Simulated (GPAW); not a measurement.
## Ti L₃-edge XANES of BaTiO3 (R3m)

Aim: the near-edge shape at the Ti L₃ edge of BaTiO3 (R3m), and what the core hole does to it.

Method: X-ray absorption from dipole matrix elements to empty bands, plane-wave PAW LDA, in GPAW 26.7.0.

Report form: the programs' logs are mostly left out.

## Step 1: Starting point

The structure is trigonal, space group R3m (No. 160). Conventional cell: a = 5.655 Å, b = 5.655 Å, c = 6.955 Å, α = 90.00°, β = 90.00°, γ = 120.00°. Ba has 12 O at 2.79 to 2.89 Å nearest. Nearest to Ti lie 6 O at 1.87 to 2.14 Å. Nearest to O lie 2 Ti at 1.87 to 2.14 Å and 4 Ba at 2.79 to 2.89 Å. Farther neighbours and most contacts between anions are not listed.

As a file:

```cif
data_structure
_symmetry_space_group_name_H-M 'R3m:H'
_symmetry_Int_Tables_number 160
_cell_length_a 5.6547
_cell_length_b 5.6547
_cell_length_c 6.9552
_cell_angle_alpha 90.000
_cell_angle_beta 90.000
_cell_angle_gamma 120.000
_cell_volume 192.60
loop_
_atom_site_label
_atom_site_type_symbol
_atom_site_symmetry_multiplicity
_atom_site_Wyckoff_symbol
_atom_site_fract_x
_atom_site_fract_y
_atom_site_fract_z
_atom_site_occupancy
Ba1 Ba 3 a 0.00000 0.00000 0.00000 1
Ti1 Ti 3 a 0.33333 0.66667 0.15117 1
O1 O 9 b 0.49703 0.50297 0.01157 1
```

## Step 2: Ground state of the crystal

The ground state comes first: it tells whether the system has a gap, which decides how the excited electron is treated.

scf.py reads:

```python
import numpy as np
from ase import Atoms
from ase.parallel import parprint, paropen
from gpaw import GPAW, PW, FermiDirac, Mixer, MixerDif, setup_paths
from gpaw.test import gen
setup_paths.insert(0, '.')
gen('Ti', name='nch2p', xcname='LDA', corehole=(2, 1, 0), write_xml=True)
from gpaw.mpi import world
world.barrier()

atoms = Atoms('BaTiO3',
    cell=[[2.82736661, 1.63238087, 2.31839349],
     [-2.82736661, 1.63238087, 2.31839349],
     [0, -3.26476174, 2.31839349]],
    scaled_positions=[[0, 0, 0],
     [0.4845, 0.4845, 0.4845],
     [0.5086, 0.0175, 0.5086],
     [0.0175, 0.5086, 0.5086],
     [0.5086, 0.5086, 0.0175]],
    pbc=True)
atoms.calc = calc = GPAW(legacy_gpaw=True, mode=PW(500), xc='LDA', setups={1: 'nch2p'},
    kpts={'size': (6, 6, 6), 'gamma': True}, occupations=FermiDirac(0.05),
    charge=0, mixer=Mixer(0.1, 5, 50), maxiter=150,
    convergence={'density': 0.0001}, txt='scf.txt')
energy = atoms.get_potential_energy() + calc.get_reference_energy()
ef = calc.get_fermi_level()
out = dict(energy=energy, fermi=ef, forces=atoms.get_forces().tolist())
parprint(f'all-electron energy {energy:.4f} eV, Fermi level {ef:.4f} eV')
ev = np.array([[calc.get_eigenvalues(k, s) for k in range(len(calc.get_ibz_k_points()))] for s in range(calc.get_number_of_spins())])
out['homo'], out['lumo'], out['counts'] = ev[ev < ef].max(), ev[ev > ef].min(), sorted(set((ev < ef).sum((0, 2)).tolist()))
out['filled'] = (ev[:, 0] < ef).sum(1).tolist()
import json
with paropen('out.json', 'w') as f:
    json.dump(out, f)
```

Command:

```
> OMP_NUM_THREADS=1 mpirun -n 4 gpaw python scf.py
```

Run time: 17 s. Hardware: 4 MPI ranks of Arm Neoverse V2, shared host; peak memory 0.2 GiB.

The mesh shows a gap of 2.33 eV, so the hole is first treated in a charged cell, without the excited electron.

## Step 3: Spectrum without a core hole, Ti atom 2

Without a hole the spectrum is the empty density of states of the right symmetry on the absorber, weighted by matrix elements. It needs only the small cell and serves as the baseline. The data set with a hole of occupation 0 only carries the core orbital.

The absorber has 3 O at 1.87 Å and 3 O at 2.14 Å (distorted octahedral, site symmetry 3m).

xas.py reads:

```python
import numpy as np
from ase import Atoms
from ase.parallel import parprint, paropen
from gpaw import GPAW, PW, FermiDirac, Mixer, MixerDif, setup_paths
from gpaw.test import gen
setup_paths.insert(0, '.')
gen('Ti', name='nch2p', xcname='LDA', corehole=(2, 1, 0), write_xml=True)
from gpaw.mpi import world
world.barrier()

atoms = Atoms('BaTiO3',
    cell=[[2.82736661, 1.63238087, 2.31839349],
     [-2.82736661, 1.63238087, 2.31839349],
     [0, -3.26476174, 2.31839349]],
    scaled_positions=[[0, 0, 0],
     [0.4845, 0.4845, 0.4845],
     [0.5086, 0.0175, 0.5086],
     [0.0175, 0.5086, 0.5086],
     [0.5086, 0.5086, 0.0175]],
    pbc=True)
atoms.calc = calc = GPAW(legacy_gpaw=True, mode=PW(500), xc='LDA', setups={1: 'nch2p'},
    kpts={'size': (6, 6, 6), 'gamma': True}, occupations=FermiDirac(0.02),
    charge=0, mixer=Mixer(0.1, 5, 50), maxiter=150,
    convergence={'density': 0.0001}, txt='scf.txt')
energy = atoms.get_potential_energy() + calc.get_reference_energy()
ef = calc.get_fermi_level()
out = dict(energy=energy, fermi=ef, forces=atoms.get_forces().tolist())
parprint(f'all-electron energy {energy:.4f} eV, Fermi level {ef:.4f} eV')
ev = np.array([[calc.get_eigenvalues(k, s) for k in range(len(calc.get_ibz_k_points()))] for s in range(calc.get_number_of_spins())])
out['homo'], out['lumo'], out['counts'] = ev[ev < ef].max(), ev[ev > ef].min(), sorted(set((ev < ef).sum((0, 2)).tolist()))
out['filled'] = (ev[:, 0] < ef).sum(1).tolist()

from ase.units import Ha
from gpaw.xas import dipole_matrix_elements
nb = int(calc.get_number_of_electrons() / 2) + 46
top, nb = nb, nb + 8 + nb // 12
nscf = calc.fixed_density(kpts={'size': (6, 6, 6), 'gamma': True}, nbands=nb,
    convergence={'bands': top, 'eigenstates': 1e-5}, maxiter=60, txt='nscf.txt')
cell = atoms.cell.array
ops = [cell.T @ U.T @ np.linalg.inv(cell.T) for U in nscf.wfs.kd.symmetry.op_scc]
filled = [20]  # bands filled in the ground state, by spin
E = np.arange(-25, 34, 0.1)
fwhm = np.interp(E, [4, 25], [0.9, 3.5])
Y, X, zero, highest = 0, 0, 1e9, 1e9
for spin in range(nscf.get_number_of_spins()):
    wfs = nscf.wfs
    A = dipole_matrix_elements(wfs.setups[1])
    eps = np.zeros((wfs.kd.nibzkpts, nb))
    d = np.zeros((3, A.shape[1], wfs.kd.nibzkpts, nb), complex)
    for kpt in wfs.kpt_u:
        if kpt.s == spin and 1 in kpt.P_ani:
            eps[kpt.k] = kpt.eps_n * Ha
            d[:, :, kpt.k] = (kpt.weight * wfs.nspins / 2) ** 0.5 * np.inner(A, kpt.P_ani[1])
    world.sum(eps)
    world.sum(d)
    T = np.einsum('amkn,bmkn->abkn', d, d.conj()).real
    T = sum(np.einsum('ai,ijkn,bj->abkn', R, T, R) for R in ops) / len(ops)
    empty = np.ones_like(eps, bool) & (np.arange(nb) >= filled[spin])
    zero, highest = min(zero, eps[empty].min()), min(highest, eps[:, top - 1].min())
    lines = [(eps, T, empty)] if spin == 0 else lines + [(eps, T, empty)]
for eps, T, empty in lines:
    f = np.einsum('aakn->akn', T).reshape(3, -1)
    x = eps.ravel() - zero
    w = np.interp(x, E, fwhm) / 2.35482
    g = np.exp(-0.5 * ((E[:, None] - x) / w) ** 2) / (w * (2 * np.pi) ** 0.5)
    Y = Y + (f * empty.ravel()) @ g.T
    X = X + (f * ~empty.ravel()) @ g.T
out.update(E=E.round(2).tolist(), xas=Y.tolist(), xes=X.tolist(), zero=zero, valid=highest - zero, nk=len(eps), nb=nb)
for i in range(0, len(E), 10):
    parprint(f'{E[i]:7.2f}', *(f'{v:10.3e}' for v in Y[:, i]))
import json
with paropen('out.json', 'w') as f:
    json.dump(out, f)
```

Command:

```
> OMP_NUM_THREADS=1 mpirun -n 4 gpaw python xas.py
```

Run time: 43 s. Hardware: 4 MPI ranks; peak memory 0.31 GiB; 2.9 min of CPU time.

The Ti L₃ spectrum, Ti atom 2, no core hole (energy from the lowest empty level; intensity scaled to a mean of 1 over the first 20 eV; polarised curves are means over the symmetry-equivalent atoms):

```tsv
E (eV)	isotropic	ε ⊥ c	ε ∥ c
-2.00	0.00	0.00	0.00
-1.25	0.00	0.00	0.00
-0.50	0.14	0.14	0.15
0.25	1.90	1.84	2.02
1.00	4.91	4.72	5.28
1.75	5.41	5.46	5.32
2.50	2.37	2.46	2.20
3.25	2.46	2.50	2.37
4.00	2.04	2.07	1.97
4.75	1.85	1.88	1.79
5.50	1.16	1.18	1.11
6.25	0.56	0.57	0.53
7.00	0.28	0.29	0.27
7.75	0.09	0.09	0.08
8.50	0.02	0.02	0.02
9.25	0.02	0.02	0.02
10.00	0.04	0.04	0.04
10.75	0.08	0.08	0.09
11.50	0.16	0.16	0.17
12.25	0.23	0.23	0.24
13.00	0.28	0.27	0.29
13.75	0.32	0.32	0.33
14.50	0.37	0.37	0.37
15.25	0.38	0.39	0.38
16.00	0.36	0.36	0.36
16.75	0.34	0.33	0.34
17.50	0.34	0.33	0.35
18.25	0.34	0.33	0.35
19.00	0.31	0.31	0.32
19.75	0.26	0.26	0.27
20.50	0.23	0.22	0.23
21.25	0.21	0.20	0.21
22.00	0.20	0.20	0.20
22.75	0.20	0.20	0.21
23.50	0.20	0.20	0.21
24.25	0.21	0.21	0.22
25.00	0.23	0.23	0.24
25.75	0.27	0.26	0.27
26.50	0.31	0.30	0.31
27.25	0.34	0.34	0.34
28.00	0.37	0.37	0.37
28.75	0.37	0.37	0.37
29.50	0.36	0.36	0.36
30.25	0.35	0.34	0.35
31.00	0.34	0.33	0.35
31.75	0.35	0.34	0.37
```

Main maxima below 30 eV (height): 1.4 eV (6.39), 3.2 eV (2.47) and 15.1 eV (0.39). At an L edge the dipole rule selects empty d (and weakly s) states on the absorber, and the strong line at the onset measures the empty part of its d band. 2p–3d multiplets, which reshape such L edges, aren't in a one-electron spectrum.

The same matrix elements for filled bands give the Ti L₃ emission of Ti atom 2 (ground-state approximation; energy from the lowest empty level, largest value 1):

```tsv
E (eV)	emission
-24.00	0.00
-23.25	0.00
-22.50	0.00
-21.75	0.00
-21.00	0.00
-20.25	0.00
-19.50	0.01
-18.75	0.05
-18.00	0.06
-17.25	0.00
-16.50	0.00
-15.75	0.00
-15.00	0.00
-14.25	0.00
-13.50	0.00
-12.75	0.01
-12.00	0.01
-11.25	0.00
-10.50	0.00
-9.75	0.00
-9.00	0.00
-8.25	0.00
-7.50	0.00
-6.75	0.20
-6.00	0.87
-5.25	0.99
-4.50	0.73
-3.75	0.31
-3.00	0.23
-2.25	0.03
-1.50	0.00
-0.75	0.00
0.00	0.00
0.75	0.00
1.50	0.00
2.25	0.00
3.00	0.00
```

Emission maxima: -18.2 eV (0.06) and -5.6 eV (1.00).

## Step 4: Supercell without a hole, the energy reference

The photon energy needs a difference of total energies, so the cell and mesh of the coming hole run are first run without a hole.

Edit scf.py of step 2 so:

```diff
@@ -10,14 +10,19 @@
 
-atoms = Atoms('BaTiO3',
-    cell=[[2.82736661, 1.63238087, 2.31839349],
-     [-2.82736661, 1.63238087, 2.31839349],
-     [0, -3.26476174, 2.31839349]],
+atoms = Atoms('Ba2Ti2O6',
+    cell=[[-2.82736661, 4.89714262, 0],
+     [2.82736661, 4.89714262, 0],
+     [0, -3.26476174, -4.63678699]],
     scaled_positions=[[0, 0, 0],
-     [0.4845, 0.4845, 0.4845],
-     [0.5086, 0.0175, 0.5086],
-     [0.0175, 0.5086, 0.5086],
-     [0.5086, 0.5086, 0.0175]],
+     [0.5, 0.5, 0.5],
+     [0.75775, 0.75775, 0.27325],
+     [0.25775, 0.25775, 0.77325],
+     [0.50015, 0.99125, 0.48265],
+     [0.00015, 0.49125, 0.98265],
+     [0.99125, 0.50015, 0.48265],
+     [0.49125, 0.00015, 0.98265],
+     [0.99125, 0.99125, 0.48265],
+     [0.49125, 0.49125, 0.98265]],
     pbc=True)
-atoms.calc = calc = GPAW(legacy_gpaw=True, mode=PW(500), xc='LDA', setups={1: 'nch2p'},
-    kpts={'size': (6, 6, 6), 'gamma': True}, occupations=FermiDirac(0.05),
+atoms.calc = calc = GPAW(legacy_gpaw=True, mode=PW(500), xc='LDA', setups={2: 'nch2p'},
+    kpts={'size': (4, 4, 4), 'gamma': True}, occupations=FermiDirac(0.02),
     charge=0, mixer=Mixer(0.1, 5, 50), maxiter=150,
```

Command:

```
> OMP_NUM_THREADS=1 mpirun -n 4 gpaw python scf.py
```

Elapsed: 30 s, on 4 MPI ranks; peak memory 0.27 GiB; 2 min of CPU time.

Reference energy: -500815.775 eV with the cores included.

## Step 5: Spectrum with FCH, Ti atom 2

The holes are 5.7 Å apart. In GPAW the data set carries the hole's charge, so charge=0 means a charged cell and charge=-1 a neutral one. The excited electron is left out and a uniform background balances the charge. After the field has converged, empty bands are computed with the density fixed and the dipole matrix elements are summed.

Edit xas.py of step 3 so:

```diff
@@ -6,3 +6,3 @@
 setup_paths.insert(0, '.')
-gen('Ti', name='nch2p', xcname='LDA', corehole=(2, 1, 0), write_xml=True)
+gen('Ti', name='fch2p', xcname='LDA', corehole=(2, 1, 1), write_xml=True)
 from gpaw.mpi import world
@@ -10,14 +10,19 @@
 
-atoms = Atoms('BaTiO3',
-    cell=[[2.82736661, 1.63238087, 2.31839349],
-     [-2.82736661, 1.63238087, 2.31839349],
-     [0, -3.26476174, 2.31839349]],
+atoms = Atoms('Ba2Ti2O6',
+    cell=[[-2.82736661, 4.89714262, 0],
+     [2.82736661, 4.89714262, 0],
+     [0, -3.26476174, -4.63678699]],
     scaled_positions=[[0, 0, 0],
-     [0.4845, 0.4845, 0.4845],
-     [0.5086, 0.0175, 0.5086],
-     [0.0175, 0.5086, 0.5086],
-     [0.5086, 0.5086, 0.0175]],
+     [0.5, 0.5, 0.5],
+     [0.75775, 0.75775, 0.27325],
+     [0.25775, 0.25775, 0.77325],
+     [0.50015, 0.99125, 0.48265],
+     [0.00015, 0.49125, 0.98265],
+     [0.99125, 0.50015, 0.48265],
+     [0.49125, 0.00015, 0.98265],
+     [0.99125, 0.99125, 0.48265],
+     [0.49125, 0.49125, 0.98265]],
     pbc=True)
-atoms.calc = calc = GPAW(legacy_gpaw=True, mode=PW(500), xc='LDA', setups={1: 'nch2p'},
-    kpts={'size': (6, 6, 6), 'gamma': True}, occupations=FermiDirac(0.02),
+atoms.calc = calc = GPAW(legacy_gpaw=True, mode=PW(500), xc='LDA', setups={2: 'fch2p'},
+    kpts={'size': (4, 4, 4), 'gamma': True}, occupations=FermiDirac(0.02),
     charge=0, mixer=Mixer(0.1, 5, 50), maxiter=150,
@@ -34,5 +39,5 @@
 from gpaw.xas import dipole_matrix_elements
-nb = int(calc.get_number_of_electrons() / 2) + 46
+nb = int(calc.get_number_of_electrons() / 2) + 89
 top, nb = nb, nb + 8 + nb // 12
-nscf = calc.fixed_density(kpts={'size': (6, 6, 6), 'gamma': True}, nbands=nb,
+nscf = calc.fixed_density(kpts={'size': (5, 5, 5), 'gamma': True}, nbands=nb,
     convergence={'bands': top, 'eigenstates': 1e-5}, maxiter=60, txt='nscf.txt')
@@ -40,4 +45,4 @@
 ops = [cell.T @ U.T @ np.linalg.inv(cell.T) for U in nscf.wfs.kd.symmetry.op_scc]
-filled = [20]  # bands filled in the ground state, by spin
-E = np.arange(-25, 34, 0.1)
+filled = [40]  # bands filled in the ground state, by spin
+E = np.arange(-6, 34, 0.1)
 fwhm = np.interp(E, [4, 25], [0.9, 3.5])
@@ -46,3 +51,3 @@
     wfs = nscf.wfs
-    A = dipole_matrix_elements(wfs.setups[1])
+    A = dipole_matrix_elements(wfs.setups[2])
     eps = np.zeros((wfs.kd.nibzkpts, nb))
@@ -50,5 +55,5 @@
     for kpt in wfs.kpt_u:
-        if kpt.s == spin and 1 in kpt.P_ani:
+        if kpt.s == spin and 2 in kpt.P_ani:
             eps[kpt.k] = kpt.eps_n * Ha
-            d[:, :, kpt.k] = (kpt.weight * wfs.nspins / 2) ** 0.5 * np.inner(A, kpt.P_ani[1])
+            d[:, :, kpt.k] = (kpt.weight * wfs.nspins / 2) ** 0.5 * np.inner(A, kpt.P_ani[2])
     world.sum(eps)
```

Command:

```
> OMP_NUM_THREADS=1 mpirun -n 4 gpaw python xas.py
```

Elapsed: 2 min, on 4 MPI ranks; peak memory 0.43 GiB; 8.1 min of CPU time.

The Ti L₃ spectrum, Ti atom 2, full core hole (charged cell) (energy from the lowest empty level; intensity scaled to a mean of 1 over the first 20 eV; polarised curves are means over the symmetry-equivalent atoms):

```tsv
E (eV)	isotropic	ε ⊥ c	ε ∥ c
-2.0	0.00	0.00	0.00
-1.5	0.00	0.00	0.00
-1.0	0.05	0.05	0.05
-0.5	1.10	1.07	1.16
0.0	6.39	6.19	6.80
0.5	9.75	9.56	10.13
1.0	3.91	3.91	3.91
1.5	1.88	1.95	1.73
2.0	5.07	5.24	4.72
2.5	4.98	5.10	4.72
3.0	2.97	3.04	2.82
3.5	1.00	1.02	0.95
4.0	0.11	0.11	0.10
4.5	0.11	0.11	0.11
5.0	0.36	0.36	0.35
5.5	0.53	0.53	0.53
6.0	0.40	0.40	0.39
6.5	0.19	0.19	0.18
7.0	0.14	0.15	0.14
7.5	0.16	0.16	0.15
8.0	0.17	0.17	0.16
8.5	0.14	0.15	0.14
9.0	0.09	0.10	0.09
9.5	0.05	0.05	0.05
10.0	0.02	0.02	0.02
10.5	0.02	0.02	0.02
11.0	0.02	0.02	0.02
11.5	0.04	0.04	0.04
12.0	0.07	0.07	0.08
12.5	0.12	0.12	0.12
13.0	0.17	0.17	0.17
13.5	0.21	0.21	0.22
14.0	0.24	0.24	0.25
14.5	0.27	0.27	0.28
15.0	0.30	0.30	0.30
15.5	0.33	0.33	0.33
16.0	0.36	0.36	0.36
16.5	0.37	0.37	0.37
17.0	0.37	0.37	0.37
17.5	0.35	0.35	0.36
18.0	0.34	0.34	0.34
18.5	0.33	0.32	0.34
19.0	0.32	0.32	0.33
19.5	0.31	0.30	0.32
20.0	0.29	0.28	0.29
20.5	0.26	0.25	0.27
21.0	0.23	0.23	0.24
21.5	0.21	0.21	0.21
22.0	0.20	0.20	0.20
22.5	0.19	0.19	0.19
23.0	0.19	0.19	0.19
23.5	0.19	0.19	0.20
24.0	0.20	0.19	0.20
24.5	0.20	0.20	0.21
25.0	0.21	0.20	0.21
25.5	0.22	0.21	0.22
26.0	0.23	0.23	0.23
26.5	0.25	0.24	0.25
27.0	0.27	0.27	0.27
27.5	0.29	0.29	0.30
28.0	0.32	0.32	0.32
28.5	0.34	0.34	0.35
29.0	0.36	0.36	0.36
29.5	0.37	0.37	0.37
30.0	0.37	0.37	0.38
30.5	0.37	0.37	0.37
31.0	0.36	0.36	0.37
31.5	0.35	0.35	0.36
32.0	0.35	0.34	0.36
```

Main maxima below 30 eV (height): 0.4 eV (9.97), 2.2 eV (5.64) and 5.5 eV (0.53). 

The hole costs E(hole) − E(ground) = 448.91 eV, and the lowest empty level of the hole cell on the spectrum's mesh lies at 7.98 eV, which puts the zero at 456.88 eV. Two terms are added: -1.48 eV, since the hole is spin-paired here and a spin-polarised one costs that much less in the free atom (computed apart); −2.13 eV, a third of the tabulated L₂–L₃ splitting, since the scalar-relativistic hole is their mean. The photon energy is then 453.27 eV. The tabulated edge of the element is 453.8 eV. The functional and the charged cell's background leave an error of a few eV in such absolute values.

## Step 6: Excitation energy, Ti atom 2

With the excited electron kept in the cell the system stays neutral, and the energy difference is an excitation energy by itself. In a small cell that electron takes up a good share of the lowest empty band, or all of one, which shifts the value from the true onset.

Changed against the first core-hole run: core hole to XCH, with the smearing that suits a partly filled band.

Edit scf.py of step 4 so:

```diff
@@ -6,3 +6,3 @@
 setup_paths.insert(0, '.')
-gen('Ti', name='nch2p', xcname='LDA', corehole=(2, 1, 0), write_xml=True)
+gen('Ti', name='fch2p', xcname='LDA', corehole=(2, 1, 1), write_xml=True)
 from gpaw.mpi import world
@@ -25,5 +25,5 @@
     pbc=True)
-atoms.calc = calc = GPAW(legacy_gpaw=True, mode=PW(500), xc='LDA', setups={2: 'nch2p'},
-    kpts={'size': (4, 4, 4), 'gamma': True}, occupations=FermiDirac(0.02),
-    charge=0, mixer=Mixer(0.1, 5, 50), maxiter=150,
+atoms.calc = calc = GPAW(legacy_gpaw=True, mode=PW(500), xc='LDA', setups={2: 'fch2p'},
+    kpts={'size': (4, 4, 4), 'gamma': True}, occupations=FermiDirac(0.04),
+    charge=-1, mixer=Mixer(0.1, 5, 50), maxiter=150,
     convergence={'density': 0.0001}, txt='scf.txt')
```

Command:

```
> OMP_NUM_THREADS=1 mpirun -n 4 gpaw python scf.py
```

Run time: 37 s. Hardware: 4 MPI ranks; peak memory 0.27 GiB.

The total-energy difference is 457.38 eV. With the free-atom terms of -3.61 eV for this edge, the photon energy is 453.76 eV.

## Step 7: What the core hole does

Both curves are counted from their own zero, so only the shift of weight within the empty states shows.

```tsv
E (eV)	no hole	FCH
-2.0	0.00	0.00
-1.0	0.01	0.05
0.0	1.07	6.39
1.0	4.91	3.91
2.0	3.94	5.07
3.0	2.44	2.97
4.0	2.04	0.11
5.0	1.68	0.36
6.0	0.71	0.40
7.0	0.28	0.14
8.0	0.05	0.17
9.0	0.02	0.09
10.0	0.04	0.02
11.0	0.11	0.02
12.0	0.21	0.07
13.0	0.28	0.17
14.0	0.34	0.24
15.0	0.38	0.30
16.0	0.36	0.36
17.0	0.34	0.37
18.0	0.34	0.34
19.0	0.31	0.32
20.0	0.25	0.29
21.0	0.21	0.23
22.0	0.20	0.20
23.0	0.20	0.19
24.0	0.21	0.20
25.0	0.23	0.21
26.0	0.28	0.23
27.0	0.33	0.27
28.0	0.37	0.32
29.0	0.37	0.36
30.0	0.35	0.37
31.0	0.34	0.36
32.0	0.36	0.35
```

With each curve scaled to its own mean, the area from −2 to 6 eV with the hole is 19.2 against 16.8, and the centre of weight from −1 to 20 eV moves by -1.2 eV; the shape changes all the same, by 99 % r.m.s.

## Step 8: What came out

| Item | Value |
| --- | --- |
| absorber and edge | Ti L₃, atom 2 of the ground-state input (counted from 1) |
| surroundings | 3 O at 1.87 Å and 3 O at 2.14 Å (distorted octahedral, site symmetry 3m) |
| highest intensity below 24 eV | 0.4 eV above the zero, height 9.97 |
| photon energy of the zero, with the added terms | 453.3 eV (raw 456.9 eV; uncertain by a few eV) |

**Reading.** The Ti L₃ edge of atom 2, with 3 O at 1.87 Å and 3 O at 2.14 Å (distorted octahedral, site symmetry 3m), has its highest intensity of the first 24 eV at 0.4 eV above the zero, near 454 eV in photon energy (uncertain by a few eV), 10.0 times the mean level of the first 20 eV (Gaussian full width 0.9 eV up to 4 eV, rising linearly to 3.5 eV at 25 eV). With each curve scaled to its own mean, the area from −2 to 6 eV with the hole is 19.2 against 16.8, and the centre of weight from −1 to 20 eV moves by -1.2 eV; the shape changes all the same, by 99 % r.m.s. The neutral-cell energy lies +0.5 eV from the charged-cell zero, a gap made of the charged-cell error and of where the added electron settles. At the Ti L₃ edge of atom 2 polarisation matters most near 0.2 eV, where the curves differ by 0.8 on this scale. The same cell was also set up in Quantum ESPRESSO; that part failed, was judged unsound or used a data set known to give false states; its runs are listed without their results. One-electron theory leaves out the 2p–3d multiplets that shape measured L edges of 3d elements, and the L₂ edge isn't added. The holes are only 5.7 Å apart, so the shape is probably not converged with cell size; no larger cell was run here. The mesh is coarse (0.27 Å⁻¹ between points), so small maxima may be mesh ripples. The structure is a published determination, not relaxed.

[Logs are printed without paths, hosts, clocks, repeated set-up lines and the standing remarks that a program may print on its own settings, such as how far it seeks lower states.]

[Hosts, paths, dates, database ids (printed as entryN), source tags and the programs' standing remarks are cut or masked in the printed files.]

[Lists of maxima count a maximum above −3 eV only where it reaches 4 % of the highest in the window and stands out from its surroundings by 2 % of it (1.5 % where it reaches 55 %); shoulders and weaker maxima are passed over, and of the rest the first, up to two pre-edge ones and the few strongest are named.]

[This study's Quantum ESPRESSO runs used version 7.5.]
